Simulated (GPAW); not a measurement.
# Al K-edge XANES of Al2O3 (Corundum, R-3c), part 2 of 2

Aim: the dependence of the Al K near-edge features of Al2O3 (Corundum, R-3c) on volume.

GPAW 26.7.0; X-ray absorption from dipole matrix elements to empty bands, plane-wave PAW revPBE.

So far. Step 10 (Spectrum with FCH, Al atom 1): Against the first run the r.m.s. difference is 7 %. The highest intensity below 16 eV goes from 4.2 eV (3.46) to 4.4 eV (3.51).

### Step 12. Spectrum with FCH, Al atom 1

Changed against the first core-hole run: volume scale from 1 to 1.06.

The input, xas.py:

```python
import numpy as np
from ase import Atoms
from ase.parallel import parprint, paropen
from gpaw import GPAW, PW, FermiDirac, Mixer, MixerDif, setup_paths
from gpaw.test import gen
setup_paths.insert(0, '.')
gen('Al', name='fch1s', xcname='revPBE', corehole=(1, 0, 1), write_xml=True)
from gpaw.mpi import world
world.barrier()

atoms = Atoms('Al4O6',
    cell=[[-2.42693342, 4.20357199, 0],
     [2.42693342, 4.20357199, 0],
     [-2.42693342, -1.40119066, -4.4168268]],
    scaled_positions=[[0.85216, 0.29568, 0.44352],
     [0.64784, 0.70432, 0.05648],
     [0.14784, 0.70432, 0.55648],
     [0.35216, 0.29568, 0.94352],
     [0.75, 0.80668, 0.75],
     [0.44332, 0.5, 0.75],
     [0.05668, 0.19332, 0.75],
     [0.25, 0.19332, 0.25],
     [0.55668, 0.5, 0.25],
     [0.94332, 0.80668, 0.25]],
    pbc=True)
atoms.calc = calc = GPAW(legacy_gpaw=True, mode=PW(500, force_complex_dtype=True), xc='revPBE', setups={0: 'fch1s'},
    kpts={'size': (5, 5, 5), 'gamma': True}, occupations=FermiDirac(0.02),
    charge=0, mixer=Mixer(0.1, 5, 50), maxiter=150,
    convergence={'density': 0.0001, 'eigenstates': 1e-6}, txt='scf.txt')
energy = atoms.get_potential_energy() + calc.get_reference_energy()
ef = calc.get_fermi_level()
out = dict(energy=energy, fermi=ef, forces=atoms.get_forces().tolist())
parprint(f'all-electron energy {energy:.4f} eV, Fermi level {ef:.4f} eV')
ev = np.array([[calc.get_eigenvalues(k, s) for k in range(len(calc.get_ibz_k_points()))] for s in range(calc.get_number_of_spins())])
out['homo'], out['lumo'], out['counts'] = ev[ev < ef].max(), ev[ev > ef].min(), sorted(set((ev < ef).sum((0, 2)).tolist()))
out['filled'] = (ev[:, 0] < ef).sum(1).tolist()

from ase.units import Ha
from gpaw.xas import dipole_matrix_elements
nb = int(calc.get_number_of_electrons() / 2) + 57
top, nb = nb, nb + 8 + nb // 12
nscf = calc.fixed_density(kpts={'size': (7, 7, 7), 'gamma': True}, nbands=nb,
    convergence={'bands': top, 'eigenstates': 5e-3}, maxiter=60, txt='nscf.txt')
cell = atoms.cell.array
ops = [cell.T @ U.T @ np.linalg.inv(cell.T) for U in nscf.wfs.kd.symmetry.op_scc]
filled = [24]  # bands filled in the ground state, by spin
E = np.arange(-6, 34, 0.1)
fwhm = np.interp(E, [4, 25], [0.9, 3.5])
Y, X, zero, highest = 0, 0, 1e9, 1e9
for spin in range(nscf.get_number_of_spins()):
    wfs = nscf.wfs
    mine = wfs.bd.get_slice()  # this rank's bands
    A = dipole_matrix_elements(wfs.setups[0])
    eps = np.zeros((wfs.kd.nibzkpts, nb))
    d = np.zeros((3, A.shape[1], wfs.kd.nibzkpts, nb), complex)
    for kpt in wfs.kpt_u:
        if kpt.s == spin and 0 in kpt.P_ani:
            eps[kpt.k, mine] = kpt.eps_n * Ha
            d[:, :, kpt.k, mine] = (kpt.weight * wfs.nspins / 2) ** 0.5 * np.inner(A, kpt.P_ani[0])
    world.sum(eps)
    world.sum(d)
    T = np.einsum('amkn,bmkn->abkn', d, d.conj()).real
    T = sum(np.einsum('ai,ijkn,bj->abkn', R, T, R) for R in ops) / len(ops)
    empty = np.ones_like(eps, bool) & (np.arange(nb) >= filled[spin])
    zero, highest = min(zero, eps[empty].min()), min(highest, eps[:, top - 1].min())
    lines = [(eps, T, empty)] if spin == 0 else lines + [(eps, T, empty)]
for eps, T, empty in lines:
    f = np.einsum('aakn->akn', T).reshape(3, -1)
    x = eps.ravel() - zero
    w = np.interp(x, E, fwhm) / 2.35482
    g = np.exp(-0.5 * ((E[:, None] - x) / w) ** 2) / (w * (2 * np.pi) ** 0.5)
    Y = Y + (f * empty.ravel()) @ g.T
    X = X + (f * ~empty.ravel()) @ g.T
out.update(E=E.round(2).tolist(), xas=Y.tolist(), xes=X.tolist(), zero=zero, valid=highest - zero, nk=len(eps), nb=nb)
for i in range(0, len(E), 10):
    parprint(f'{E[i]:7.2f}', *(f'{v:10.3e}' for v in Y[:, i]))
import json
with paropen('out.json', 'w') as f:
    json.dump(out, f)
```

Launch:

```bash
> OMP_NUM_THREADS=1 mpirun -n 4 gpaw python xas.py
```

Run time: 2.1 min. Hardware: 4 MPI ranks of Intel Xeon Platinum 8375C at 2.90GHz (Ice Lake), shared host; peak memory 0.54 GiB.

```tsv
E (eV)	first run	this run
-2.0	0.00	0.00
-1.0	0.00	0.00
0.0	0.00	0.00
1.0	0.01	0.01
2.0	0.03	0.03
3.0	0.72	0.39
4.0	3.37	3.04
5.0	2.80	3.23
6.0	1.58	1.95
7.0	1.50	1.57
8.0	1.73	1.73
9.0	1.76	1.71
10.0	0.86	0.88
11.0	0.62	0.60
12.0	0.72	0.70
13.0	0.64	0.63
14.0	0.58	0.56
15.0	0.61	0.57
16.0	0.60	0.58
17.0	0.56	0.55
18.0	0.50	0.50
19.0	0.46	0.46
20.0	0.44	0.44
21.0	0.43	0.43
22.0	0.45	0.46
23.0	0.47	0.48
24.0	0.47	0.47
25.0	0.45	0.45
26.0	0.44	0.43
27.0	0.42	0.42
```

Against the first run the r.m.s. difference is 13 %. A shift of +0.2 eV leaves 6 %. The highest intensity below 16 eV goes from 4.2 eV (3.46) to 4.5 eV (3.54).

The photon energy of the zero moves by -0.43 eV.

### Step 13. The volumes side by side

```tsv
volume	nearest distance (Å)	shift of the zero (eV)	maximum 1 (eV above own zero)	maximum 2 (eV above own zero)	maximum 3 (eV above own zero)
0.94	1.816	+0.50	3.9	8.5	12.0
0.97	1.836	+0.24	4.1	8.6	12.0
1	1.854	+0.00	4.2	8.6	12.1
1.03	1.873	-0.22	4.4	8.6	12.1
1.06	1.891	-0.43	4.5	8.6	12.1
```

The curves, each shifted by its zero's change so that they share one photon-energy axis, counted from the zero at V × 1:

```tsv
E (eV)	V × 0.94	V × 0.97	V × 1	V × 1.03	V × 1.06
-2.0	0.00	0.00	0.00	0.00	0.00
-1.0	0.00	0.00	0.00	0.00	0.00
0.0	0.00	0.00	0.00	0.00	0.00
1.0	0.01	0.01	0.01	0.02	0.03
2.0	0.04	0.04	0.03	0.03	0.03
3.0	0.25	0.45	0.72	1.08	1.47
4.0	2.96	3.21	3.37	3.46	3.52
5.0	2.94	2.88	2.80	2.73	2.66
6.0	1.65	1.59	1.58	1.60	1.65
7.0	1.35	1.42	1.50	1.57	1.63
8.0	1.56	1.65	1.73	1.78	1.80
9.0	1.92	1.88	1.76	1.57	1.38
10.0	1.26	1.03	0.86	0.74	0.66
11.0	0.65	0.62	0.62	0.63	0.65
12.0	0.70	0.72	0.72	0.71	0.69
13.0	0.69	0.67	0.64	0.61	0.58
14.0	0.59	0.59	0.58	0.57	0.56
15.0	0.63	0.62	0.61	0.59	0.58
16.0	0.65	0.63	0.60	0.58	0.57
17.0	0.61	0.58	0.56	0.54	0.53
18.0	0.54	0.52	0.50	0.49	0.48
19.0	0.49	0.47	0.46	0.45	0.45
20.0	0.45	0.44	0.44	0.43	0.43
21.0	0.43	0.43	0.43	0.44	0.44
22.0	0.43	0.44	0.45	0.46	0.47
23.0	0.46	0.47	0.47	0.48	0.48
24.0	0.48	0.47	0.47	0.47	0.46
25.0	0.47	0.46	0.45	0.45	0.44
26.0	0.45	0.44	0.44	0.43	0.42
27.0	0.44	0.43	0.42	0.42	0.42
```

### Step 14. What came out

| Quantity | Value |
| --- | --- |
| absorber and edge | Al K, atom 1 of the ground-state input (counted from 1) |
| surroundings | 3 O at 1.85 Å and 3 O at 1.97 Å (distorted octahedral, site symmetry 3) |
| highest intensity below 16 eV | 4.2 eV above the zero, height 3.46 |
| photon energy of the zero, with the added terms | 1561.2 eV (raw 1575.2 eV; uncertain by a few eV) |

In words: From V × 0.94 to V × 1.06 the nearest distance grows by 0.074 Å and the zero moves by -0.93 eV. Above their own zero, the maxima move from 3.9 to 4.5 eV, from 8.5 to 8.6 eV and from 12.0 to 12.1 eV. The Al K edge of atom 1, with 3 O at 1.85 Å and 3 O at 1.97 Å (distorted octahedral, site symmetry 3), has its highest intensity of the first 16 eV at 4.2 eV above the zero, near 1565 eV in photon energy (uncertain by a few eV), 3.5 times the mean level of the first 20 eV (Gaussian full width 0.9 eV up to 4 eV, rising linearly to 3.5 eV at 25 eV). At the Al K edge of atom 1 polarisation matters most near 4.2 eV, where the curves differ by 1.9 on this scale. The holes are only 4.8 Å apart, so the shape is probably not converged with cell size; no larger cell was run here. The mesh is coarse (0.26 Å⁻¹ between points), so small maxima may be mesh ripples. Lifetime broadening is put in by hand, and intensities beyond about 20 eV depend on it and on the partial waves; weight that the partial waves miss at high energy is lost. The structure is a published determination, not relaxed.

[Logs are printed without paths, hosts, clocks, repeated set-up lines and the standing remarks that a program may print on its own settings, such as how far it seeks lower states.]

[Hosts, paths, dates, database ids (printed as entryN), source tags and the programs' standing remarks are cut or masked in the printed files.]

[Lists of maxima count a maximum above −3 eV only where it reaches 4 % of the highest in the window and stands out from its surroundings by 2 % of it (1.5 % where it reaches 55 %); shoulders and weaker maxima are passed over, and of the rest the first, up to two pre-edge ones and the few strongest are named.]
